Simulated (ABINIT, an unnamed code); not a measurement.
# KMgH3 (Pm-3m): Bethe-Salpeter spectra with ABINIT, part 2 of 3

Wanted: excitons and ε₂ of KMgH3 (Pm-3m), with cost.

ABINIT 10.8.3.22 (patched build) and the unnamed code; LDA and many-body steps on it, plane waves. Known limits of the many-body steps: not at the basis limit; coarse k mesh; bindings not settled in the k mesh.

So far. Step 5 (Excitons): The lowest state lies at 5.345 eV, 0.939 eV under the direct gap. Step 6 (Triplet (no exchange term)): The lowest triplet lies at 5.065 eV; without spin-orbit coupling triplets are dark, so no spectrum is read.

### Step 7. Beyond Tamm-Dancoff

Level of this step: Bethe-Salpeter equation on LDA with a scissors shift, plane waves, norm-conserving pseudopotentials (ABINIT).

The input, run.abi:

```
acell 3*1.0 Angstrom
rprim 
  4.025000000000 0.000000000000 0.000000000000
  0.000000000000 4.025000000000 0.000000000000
  0.000000000000 0.000000000000 4.025000000000
ntypat 3
znucl 19 12 1
natom 5
typat 1 2 3 3 3
xred 
  0.000000000000 0.000000000000 0.000000000000
  0.500000000000 0.500000000000 0.500000000000
  0.000000000000 0.500000000000 0.500000000000
  0.500000000000 0.000000000000 0.500000000000
  0.500000000000 0.500000000000 0.000000000000
pp_dirpath "pseudos"
pseudos "K.upf, Mg.upf, H.upf"
ecut 38
ngkpt 2 2 2
nshiftk 1
shiftk 0 0 0
kptopt 1
chksymbreak 0
istwfk *1
occopt 1
irdwfk 1
optdriver 99
bs_calctype 1
mbpt_sciss 2.069 eV
bs_loband 9
nband 13
bs_exchange_term 1
bs_coulomb_term 11
bs_coupling 1
bs_algorithm 1
bs_freq_mesh 0 10 0.1 eV
zcut 0.15 eV
ecuteps 3.6
ecutwfn 19
inclvkb 2
irdscr 1
indata_prefix "in"
outdata_prefix "out"
tmpdata_prefix "tmp"
```

Run with:

```bash
$ abinit run.abi > log
```

Numbers of over 12 decimals in the logs are rounded to 6 here.

What it wrote:

```text
.Version 10.8.3.22 of ABINIT. v10.8.2 released Aug 2026.

 Symmetries : space group Pm -3 m (#221); Bravais cP (primitive cubic)
[... echo of the input left out ...]
== DATASET  1 ==================================================================
-   mpi_nproc: 1, omp_nthreads: -1 (-1 if OMP is not activated)

--- !DatasetInfo
iteration_state: {dtset: 1, }
dimensions: {natom: 5, nkpt: 4, mband: 13, nsppol: 1, nspinor: 1, nspden: 1, mpw: 1750, }
cutoff_energies: {ecut:  19.0, pawecutdg:  -1.0, }
electrons: {nelect:   2.20000000E+01, charge:   0.00000000E+00, occopt:   1.00000000E+00, tsmear:   1.00000000E-02, }

 Exciton: Calculation of dielectric properties by solving the Bethe-Salpeter equation
 in frequency domain and reciprocal space on a transitions basis set.
 Based on a program developed by L. Reining, V. Olevano, F. Sottile,
 S. Albrecht, and G. Onida. Incorporated in ABINIT by M. Giantomassi.

.Using double precision arithmetic ; gwpc =  8

[... cell and pseudopotentials left out ...]
--------------------------------------------------------------------------------

 ==== K-mesh for the wavefunctions ====
 Number of points in the irreducible wedge :     4
[... list of points left out ...]
 Together with 48 symmetry operations and time-reversal symmetry
 yields     8 points in the full Brillouin Zone.

 ==== Q-mesh for the screening function ====
 Number of points in the irreducible wedge :     4
[... list of points left out ...]
 Together with 48 symmetry operations and time-reversal symmetry
 yields     8 points in the full Brillouin Zone.

 vcoul_init : cutoff-mode = AUXILIARY_FUNCTION
 q-points for optical limit:   1
     1)      0.000010    0.000020    0.000030
 setmesh: FFT mesh size selected  =    24x   24x   24
[...]
q = (  0.000000  0.000000  1.210556) [r.l.u.]
 q = (  1.210556  0.000000  0.000000) [r.l.u.]
 q = (  0.000000  1.210556  0.000000) [r.l.u.]
 q = (  0.000000  0.000000  1.210556) [r.l.u.]
 Number of electrons calculated from density =   21.9557; Expected =   22.0000
 average of density, n =  0.049895
 r_s =    1.6851
 omega_plasma =   21.5468 [eV]

. Writing resonant excitonic Hamiltonian on file out_BSR; file size=   0.00 [Gb].
. Writing coupling excitonic Hamiltonian on file out_BSC; file size=   0.00 [Gb].
. Direct diagonalization of the full excitonic Hamiltonian, Matrix size= 96
. Using LAPACK sequential version to solve FHv = ev with H positive definite.
 First excitonic eigenvalue:    5.35 [eV].
 Last  excitonic eigenvalue:   12.39 [eV].

 GW  direct gap       6.28  0.00 [eV]
 EXC direct gap       5.35  0.00 [eV]
 EXC binding energy   0.93  0.00 [eV]

 Excitonic eigenvalues up to the GW energy gap [eV]
 49 (  5.35  0.00)
 50 (  5.35  0.00)
 51 (  5.36  0.00)
[...]
56 (  6.17  0.00)
 57 (  6.18  0.00)

 Macroscopic dielectric function:
 omega [eV] <KS_RPA_nlf>  <GW_RPA_nlf>  <BSE>
   0.0000   3.8468   0.0000   3.0249   0.0000   3.3958  -0.0000
   0.1000   3.8480   0.0034   3.0253   0.0012   3.3965   0.0021
   0.2000   3.8513   0.0068   3.0265   0.0024   3.3986   0.0042
[...]
0.8000   3.9210   0.0287   3.0505   0.0098   3.4413   0.0174
   0.9000   3.9414   0.0328   3.0574   0.0111   3.4536   0.0198

 Writing KS-RPA macroscopic dielectric function without local fields to file: out_RPA_NLF_MDF
 Writing GW-RPA macroscopic dielectric function without local fields to file: out_GW_NLF_MDF
 Writing EXC Macroscopic dielectric function to file: out_EXC_MDF

== END DATASET(S) ==============================================================
================================================================================

 -outvars: echo values of variables after computation  --------
           etotal      0.0000000000E+00
            nband          13
             nkpt           4
          spgroup         221
 [... the other variables as echoed above ...]

 Calculation completed.
```

Numbers from this step:

```
direct gap of the transition levels              : 6.284 eV
transitions in the window                        : 48
lowest state                                     : 5.35 eV
binding of the lowest state below the direct gap : 0.9341 eV
Coulomb term of one mesh cell                    : 1.163 eV
```

The binding is 0.80 times the screened Coulomb term of one mesh cell (1.16 eV), so it is not shown settled.

The lowest state lies at 5.350 eV, 0.934 eV under the direct gap.

The ε₂ has structure finer than the step of the table below, so its rows give means over 0.25 eV, whole bins alone (the curve runs from 0 to 10 eV). Peaks (eV: height): BSE 5.400: 15.7, 6.000: 23.0; no electron-hole interaction 6.300: 9.62, 7.100: 22.7, 8.000: 6.46; Kohn-Sham, no shift 4.200: 9.55, 5.100: 23.2, 6.000: 6.79.

Mean over the three Cartesian directions of q; broadening 0.15 eV; transition window only. Limits: finite bands, cutoff and mesh; coarse k mesh; exciton not shown settled in the k mesh. The ε₂ by photon energy; means over each step:

```tsv
photon energy (eV)	BSE	no electron-hole interaction	Kohn-Sham, no shift
0.25	0.00526	0.00297	0.00854
0.50	0.0106	0.00601	0.0174
0.75	0.0163	0.00915	0.0268
1.00	0.0223	0.0124	0.0371
1.25	0.0289	0.0158	0.0488
1.50	0.0362	0.0196	0.0626
1.75	0.0446	0.0237	0.0791
2.00	0.0543	0.0282	0.0996
2.25	0.0659	0.0333	0.126
2.50	0.0800	0.0391	0.162
2.75	0.0974	0.0458	0.212
3.00	0.120	0.0537	0.288
3.25	0.149	0.0631	0.414
3.50	0.189	0.0745	0.661
3.75	0.247	0.0887	1.30
4.00	0.333	0.107	4.00
4.25	0.475	0.130	7.71
4.50	0.740	0.162	4.23
4.75	1.34	0.206	6.21
5.00	3.39	0.273	18.1
5.25	11.4	0.380	17.2
5.50	10.7	0.581	6.60
5.75	8.48	1.05	4.12
6.00	19.0	2.82	5.60
6.25	11.3	7.57	2.31
6.50	6.10	4.98	0.947
6.75	2.56	4.82	0.594
7.00	1.98	14.6	0.503
7.25	1.60	19.7	0.694
7.50	0.690	9.00	1.41
7.75	0.423	3.99	1.32
8.00	0.331	5.62	2.07
8.25	0.335	3.22	0.998
8.50	0.601	1.15	0.396
8.75	0.914	0.659	0.381
9.00	0.830	0.512	0.576
9.25	0.995	0.591	0.272
9.50	0.381	1.24	0.130
9.75	0.211	1.33	0.0889
```

### Step 8. RPA with local fields (no direct term)

run.abi: that of step 7 with these lines changed.

```diff
@@ -30,8 +30,8 @@
 bs_loband 9
-nband 13
+nband 15
 bs_exchange_term 1
-bs_coulomb_term 11
-bs_coupling 1
-bs_algorithm 1
-bs_freq_mesh 0 10 0.1 eV
+bs_coulomb_term 0
+bs_coupling 0
+bs_algorithm 2
+bs_freq_mesh 0 12 0.1 eV
 zcut 0.15 eV
@@ -41,2 +41,4 @@
 irdscr 1
+bs_haydock_niter 300
+bs_haydock_tol -0.02 0
 indata_prefix "in"
```

Run with:

```bash
$ abinit run.abi > log
```

What it wrote:

```text
.Version 10.8.3.22 of ABINIT. v10.8.2 released Aug 2026.

 Symmetries : space group Pm -3 m (#221); Bravais cP (primitive cubic)
[... echo of the input left out ...]
== DATASET  1 ==================================================================
-   mpi_nproc: 1, omp_nthreads: -1 (-1 if OMP is not activated)

--- !DatasetInfo
iteration_state: {dtset: 1, }
dimensions: {natom: 5, nkpt: 4, mband: 15, nsppol: 1, nspinor: 1, nspden: 1, mpw: 1750, }
cutoff_energies: {ecut:  19.0, pawecutdg:  -1.0, }
[...]
0.1000   4.4756   0.0038   3.5038   0.0014   3.3772   0.0012
   0.2000   4.4794   0.0077   3.5052   0.0028   3.3784   0.0024
[...]
0.8000   4.5582   0.0324   3.5331   0.0113   3.4026   0.0098
   0.9000   4.5813   0.0370   3.5411   0.0128   3.4096   0.0111

== END DATASET(S) ==============================================================
================================================================================

 -outvars: echo values of variables after computation  --------
           etotal      0.0000000000E+00
            nband          15
             nkpt           4
          spgroup         221
 [... the other variables as echoed above ...]

 Calculation completed.
```

This step gave:

```
direct gap of the transition levels : 6.284 eV
transitions in the window           : 96
```

The ε₂ has structure finer than the step of the table below, so its rows give means over 0.25 eV, whole bins alone (the curve runs from 0 to 11.9 eV). Peaks (eV: height): BSE 6.400: 8.13, 7.300: 16.6, 8.100: 13.1, 9.800: 4.36, 10.300: 5.33; no electron-hole interaction 6.300: 9.70, 7.100: 23.1, 8.000: 9.64, 9.600: 4.47; Kohn-Sham, no shift 4.200: 9.62, 5.100: 23.7, 6.000: 10.1, 8.600: 4.53.

Mean over the three Cartesian directions of q; broadening 0.15 eV; transition window only. Limits: finite bands, cutoff and mesh; coarse k mesh. ε₂ against photon energy; means over each step:

```tsv
photon energy (eV)	BSE	no electron-hole interaction	Kohn-Sham, no shift
0.25	0.00300	0.00349	0.00966
0.50	0.00603	0.00698	0.0197
0.75	0.00917	0.0106	0.0303
1.00	0.0124	0.0143	0.0419
1.25	0.0159	0.0184	0.0550
1.50	0.0195	0.0226	0.0702
1.75	0.0235	0.0273	0.0884
2.00	0.0279	0.0325	0.111
2.25	0.0327	0.0383	0.140
2.50	0.0382	0.0449	0.178
2.75	0.0444	0.0524	0.232
3.00	0.0517	0.0612	0.312
3.25	0.0601	0.0718	0.443
3.50	0.0702	0.0845	0.698
3.75	0.0824	0.100	1.34
4.00	0.0977	0.120	4.06
4.25	0.117	0.145	7.79
4.50	0.142	0.179	4.35
4.75	0.176	0.227	6.41
5.00	0.225	0.297	18.5
5.25	0.299	0.410	18.4
5.50	0.424	0.617	9.90
5.75	0.672	1.09	6.73
6.00	1.37	2.88	8.34
6.25	4.38	7.65	3.37
6.50	6.15	5.09	1.37
6.75	3.44	4.99	0.890
7.00	6.67	14.9	0.858
7.25	15.0	20.5	1.52
7.50	12.2	11.8	3.56
7.75	10.7	6.90	2.48
8.00	9.97	8.42	2.64
8.25	9.58	4.74	1.91
8.50	3.03	1.66	3.30
8.75	1.35	0.969	2.63
9.00	0.932	0.832	1.18
9.25	0.938	1.19	0.523
9.50	1.80	3.12	0.274
9.75	3.79	2.92	0.186
10.00	2.59	2.54	0.144
10.25	4.18	2.10	0.122
10.50	3.70	2.72	0.117
10.75	3.77	3.27	0.144
11.00	2.34	1.41	0.317
11.25	0.868	0.673	0.620
11.50	0.876	0.319	0.274
11.75	1.03	0.206	0.107
```

### Step 9. Dielectric constant by perturbation theory

This step: unnamed code; DFT, LDA, linear response to an electric field, plane waves, PAW.

ε∞ sets how strongly the crystal screens. Perturbation theory gives it with local fields and without a sum over empty bands.

The input, input.yaml:

```yaml
crystal:
  lattice:
    - [4.025, 0.0, 0.0]
    - [0.0, 4.025, 0.0]
    - [0.0, 0.0, 4.025]
  atoms:
    - { symbol: K, position: [0.0, 0.0, 0.0] }
    - { symbol: Mg, position: [0.5, 0.5, 0.5] }
    - { symbol: H, position: [0.0, 0.5, 0.5] }
    - { symbol: H, position: [0.5, 0.0, 0.5] }
    - { symbol: H, position: [0.5, 0.5, 0.0] }
kpoints:
  mp_grid: { grid: [6, 6, 6] }
hamiltonian:
  xc: lda
scf:
  occupations: { method: fixed }
dielectric: {}
```

Run with:

```bash
$ dft run input.yaml --threads 1 --pin off --max-ram 1382MiB --backend cpu --events-out ev --progress --plain --runs-dir out
```

What it wrote:

```text
Engine: dft, aarch64-unknown-linux-gnu
Pseudopotentials: kind: paw
Pseudopotential: K, paw, valence charge 9, recommended cutoff 420 eV (normal), K.paw
Pseudopotential: Mg, paw, valence charge 10, recommended cutoff 420 eV (normal), Mg.paw
Pseudopotential: H, paw, valence charge 1, recommended cutoff 420 eV (normal), H.paw
Functional definition: SPW92
  exchange = slater_x
  correlation = pw_c
[...]
site 2:
[...]
site 3:
[...]
-0.00000   -0.00000   -0.81213
    site 4:
        -0.81213    0.00000    0.00000
         0.00000   -0.81213   -0.00000
        -0.00000   -0.00000   -1.26058
  Z* charge neutrality: 9.833e-4 e pre-enforcement
  solved inside a basis spanned on kpoints, on 6×6×6 k-points, its susceptibility summed on 10×10×10: ε∞ is read to err by 8.5e-3, Z* by 1.1e-2 e (field_mesh: kpoints solves on kpoints); Z* is corrected for what the basis lacks
[key lines of the parts left out:]
SCF converged after 7 iterations
Free energy (F): -3446.285156 eV
Fermi energy:    2.974629 eV
```

It took 19 s on 1 thread; peak memory 0.41 GiB.

The field response gives a mean ε∞ of 3.79, which the model screening below takes as its input.

### Step 10. Model screening

This step: ABINIT 10.8.3.22 (patched build); Bethe-Salpeter equation on LDA with a scissors shift, plane waves, norm-conserving pseudopotentials.

run.abi: that of step 8 with these lines changed.

```diff
@@ -32,3 +32,3 @@
 bs_exchange_term 1
-bs_coulomb_term 0
+bs_coulomb_term 21
 bs_coupling 0
@@ -40,3 +40,4 @@
 inclvkb 2
-irdscr 1
+mdf_epsinf 3.79
+irdden 1
 bs_haydock_niter 300
```

Run with:

```bash
$ abinit run.abi > log
```

What it wrote:

```text
.Version 10.8.3.22 of ABINIT. v10.8.2 released Aug 2026.

 Symmetries : space group Pm -3 m (#221); Bravais cP (primitive cubic)
[... echo of the input left out ...]
== DATASET  1 ==================================================================
-   mpi_nproc: 1, omp_nthreads: -1 (-1 if OMP is not activated)

--- !DatasetInfo
iteration_state: {dtset: 1, }
dimensions: {natom: 5, nkpt: 4, mband: 15, nsppol: 1, nspinor: 1, nspden: 1, mpw: 1750, }
cutoff_energies: {ecut:  19.0, pawecutdg:  -1.0, }
[...]
0.1000   4.4756   0.0038   3.5038   0.0014   4.1253   0.0027
   0.2000   4.4794   0.0077   3.5052   0.0028   4.1280   0.0054
[...]
0.8000   4.5582   0.0324   3.5331   0.0113   4.1831   0.0225
   0.9000   4.5813   0.0370   3.5411   0.0128   4.1990   0.0256

== END DATASET(S) ==============================================================
================================================================================

 -outvars: echo values of variables after computation  --------
           etotal      0.0000000000E+00
            nband          15
             nkpt           4
          spgroup         221
 [... the other variables as echoed above ...]

 Calculation completed.
```

This step gave:

| Quantity | Value |
| --- | --- |
| direct gap of the transition levels | 6.284 eV |
| transitions in the window | 96 |
| Coulomb term of one mesh cell | 1.342 eV |

### Step 11. Empty states on the mesh, 4×4×4 mesh, 28 bands

This step: DFT, LDA, plane waves, norm-conserving pseudopotentials.

run.abi: that of step 10 with these lines changed.

```diff
@@ -18,28 +18,15 @@
 ecut 38
-ngkpt 2 2 2
+ngkpt 4 4 4
 nshiftk 1
-shiftk 0 0 0
-kptopt 1
+shiftk 0.11 0.21 0.31
+kptopt 3
 chksymbreak 0
+iscf -2
+irdden 1
 istwfk *1
-occopt 1
-irdwfk 1
-optdriver 99
-bs_calctype 1
-mbpt_sciss 2.069 eV
-bs_loband 9
-nband 15
-bs_exchange_term 1
-bs_coulomb_term 21
-bs_coupling 0
-bs_algorithm 2
-bs_freq_mesh 0 12 0.1 eV
-zcut 0.15 eV
-ecuteps 3.6
-ecutwfn 19
-inclvkb 2
-mdf_epsinf 3.79
-irdden 1
-bs_haydock_niter 300
-bs_haydock_tol -0.02 0
+nband 28
+nbdbuf 4
+tolwfr 1e-09
+nstep 60
+prtvol 0
 indata_prefix "in"
```

Run with:

```bash
$ abinit run.abi > log
```

What it wrote:

```text
.Version 10.8.3.22 of ABINIT. v10.8.2 released Aug 2026.

 Symmetries : space group Pm -3 m (#221); Bravais cP (primitive cubic)
[... echo of the input left out ...]
== DATASET  1 ==================================================================
-   mpi_nproc: 1, omp_nthreads: -1 (-1 if OMP is not activated)

--- !DatasetInfo
iteration_state: {dtset: 1, }
dimensions: {natom: 5, nkpt: 64, mband: 28, nsppol: 1, nspinor: 1, nspden: 1, mpw: 4945, }
cutoff_energies: {ecut:  38.0, pawecutdg:  -1.0, }
[...]
-0.13508    0.04643    0.04981    0.26046    0.27147    0.27814    0.34875    0.35594
   0.38447    0.38830    0.39533    0.42710    0.56149    0.57359    0.57734    0.58136
   0.61849    0.63471    0.65440    0.67696
 prteigrs : prtvol=0 or 1, do not print more k-points.

== END DATASET(S) ==============================================================
================================================================================

 -outvars: echo values of variables after computation  --------
            nband          28
             nkpt          64
          spgroup         221
 [... the other variables as echoed above ...]

 Calculation completed.
```

This step gave:

| Item | Value |
| --- | --- |
| gap | 2.392 eV |
| k of the valence top | 0.0275, 0.0525, -0.4225 |
| k of the conduction bottom | -0.4725, -0.4475, -0.4225 |
| least direct gap | 4.404 eV |
| k points computed | 64 |
| lowest point of the top converged band, above the valence top | 14.05 eV |

On this mesh the gap is 2.392 eV.

### Step 12. Denser, shifted k mesh (4×4×4)

This step: Bethe-Salpeter equation on LDA with a scissors shift, plane waves, norm-conserving pseudopotentials.

run.abi: that of step 11 with these lines changed.

```diff
@@ -23,10 +23,23 @@
 chksymbreak 0
-iscf -2
+istwfk *1
+occopt 1
+irdwfk 1
+optdriver 99
+bs_calctype 1
+mbpt_sciss 2.069 eV
+bs_loband 9
+nband 15
+bs_exchange_term 1
+bs_coulomb_term 21
+bs_coupling 0
+bs_algorithm 2
+bs_freq_mesh 0 12 0.1 eV
+zcut 0.15 eV
+ecuteps 3
+ecutwfn 19
+inclvkb 2
+mdf_epsinf 3.79
 irdden 1
-istwfk *1
-nband 28
-nbdbuf 4
-tolwfr 1e-09
-nstep 60
-prtvol 0
+bs_haydock_niter 300
+bs_haydock_tol -0.02 0
 indata_prefix "in"
```

Run with:

```bash
$ abinit run.abi > log
```

What it wrote:

```text
.Version 10.8.3.22 of ABINIT. v10.8.2 released Aug 2026.

 Symmetries : space group Pm -3 m (#221); Bravais cP (primitive cubic)
[... echo of the input left out ...]
== DATASET  1 ==================================================================
-   mpi_nproc: 1, omp_nthreads: -1 (-1 if OMP is not activated)

--- !DatasetInfo
iteration_state: {dtset: 1, }
dimensions: {natom: 5, nkpt: 64, mband: 15, nsppol: 1, nspinor: 1, nspden: 1, mpw: 1765, }
cutoff_energies: {ecut:  19.0, pawecutdg:  -1.0, }
[...]
0.1000   3.4777   0.0022   2.8344   0.0009   3.2379   0.0016
   0.2000   3.4799   0.0045   2.8353   0.0017   3.2395   0.0032
[...]
0.8000   3.5252   0.0185   2.8529   0.0071   3.2717   0.0131
   0.9000   3.5384   0.0211   2.8580   0.0081   3.2810   0.0149

== END DATASET(S) ==============================================================
================================================================================

 -outvars: echo values of variables after computation  --------
           etotal      0.0000000000E+00
            nband          15
             nkpt          64
          spgroup         221
 [... the other variables as echoed above ...]

 Calculation completed.
```

This step gave:

```
direct gap of the transition levels : 6.473 eV
transitions in the window           : 768
Coulomb term of one mesh cell       : 0.6709 eV
```

The ε₂ has structure finer than the step of the table below, so its rows give means over 0.5 eV, whole bins alone (the curve runs from 0 to 11.9 eV). Peaks (eV: height): BSE 6.20: 20.1; no electron-hole interaction 7.30: 11.0; Kohn-Sham, no shift 5.30: 11.0.

Mean over the three Cartesian directions of q; broadening 0.15 eV; transition window only. Limits: finite bands, cutoff and mesh; coarse k mesh; exciton not shown settled in the k mesh. The ε₂ by photon energy; means over each step:

```tsv
photon energy (eV)	BSE	no electron-hole interaction	Kohn-Sham, no shift
0.5	0.00806	0.00440	0.0114
1.0	0.0167	0.00903	0.0239
1.5	0.0268	0.0142	0.0391
2.0	0.0393	0.0201	0.0594
2.5	0.0559	0.0273	0.0895
3.0	0.0797	0.0365	0.140
3.5	0.117	0.0488	0.241
4.0	0.181	0.0664	0.565
4.5	0.313	0.0932	2.19
5.0	0.671	0.138	7.54
5.5	2.84	0.228	9.43
6.0	14.1	0.487	6.83
6.5	11.3	1.82	5.02
7.0	4.49	6.59	3.66
7.5	3.00	9.83	3.27
8.0	2.03	7.04	2.51
8.5	1.66	5.28	1.65
9.0	1.51	3.82	1.14
9.5	1.10	3.28	0.589
10.0	0.837	2.67	0.363
10.5	0.655	1.75	0.271
11.0	0.375	1.20	0.170
11.5	0.252	0.644	0.0887
```

(Continued in part 3 of 3.)

[Paths, hosts, dates, memory and timing lines, banners, echoed tables and standing remarks are left out of the program output.]

[Logs are printed without paths, hosts, clocks, repeated set-up lines and the standing remarks that a program may print on its own settings, such as how far it seeks lower states.]

[Runs of the session that timed out or met a known fault of the program may be left out.]

[Hosts, paths, dates, database ids (printed as entryN), source tags and the programs' standing remarks are cut or masked in the printed files.]

[G0W0 gaps are taken among the corrected bands and points alone; a level outside them can change the order at an edge.]

[Where the unnamed code stands beside ABINIT at settings called matched, ABINIT's density can come from a denser mesh and the files from another edition; pairs whose starting gaps differed by over 0.03 eV were left out, so agreement reads better than it is.]
